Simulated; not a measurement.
Computed results, one entry a study.

## SeF4 (P2_12_12_1) as a reference phase

Symmetry: P2_12_12_1, No. 19, orthorhombic system. Conventional cell: a = 5.930 Å, b = 6.299 Å, c = 10.919 Å, α = 90.00°, β = 90.00°, γ = 90.00°. Nearest to Se lie 4 F at 1.71 to 1.86 Å. Nearest to F lie 1 Se at 1.86 Å. Nearest to F lie 1 Se at 1.71 Å. F has 1 Se at 1.71 Å nearest. Nearest to F lie 1 Se at 1.85 Å. Farther neighbours and most contacts between anions are not listed.

```
method                                                                  : plane-wave PAW DFT, PBEsol; relaxation of a reference phase for chemical potentials; PAW set soft_1
program                                                                 : unnamed code
settings                                                                : cutoff 420 eV, 6×5×3 k-mesh, smearing width 0.01 eV, PAW set soft 1
cost                                                                    : 1 run, 7.6 min in all on 4 threads of Intel Xeon 6975P-C (Granite Rapids), shared host (the runs of this entry)
notes                                                                   : The volume grew by more than 8 %, as that of layered and molecular crystals does without a dispersion term.
formation energy from Se (trigonal (grey) selenium) and F (F2 molecule) : -1.765 eV/atom
volume per atom, start and end                                          : 15.38 and 20.39 Å³
cell vectors at the end, lengths                                        : 5.930, 6.299, 10.919 Å
```

The cell grew by 32.6 % in volume. From the first step to the last the energy fell by 0.232 eV, across changes of basis, and the largest move was 1.38 Å (F20 and 3 other atoms alike).

[Logs are printed without paths, hosts, clocks, repeated set-up lines and the standing remarks that a program may print on its own settings, such as how far it seeks lower states.]

[Hosts, paths, dates, database ids (printed as entryN), source tags and the programs' standing remarks are cut or masked in the printed files.]
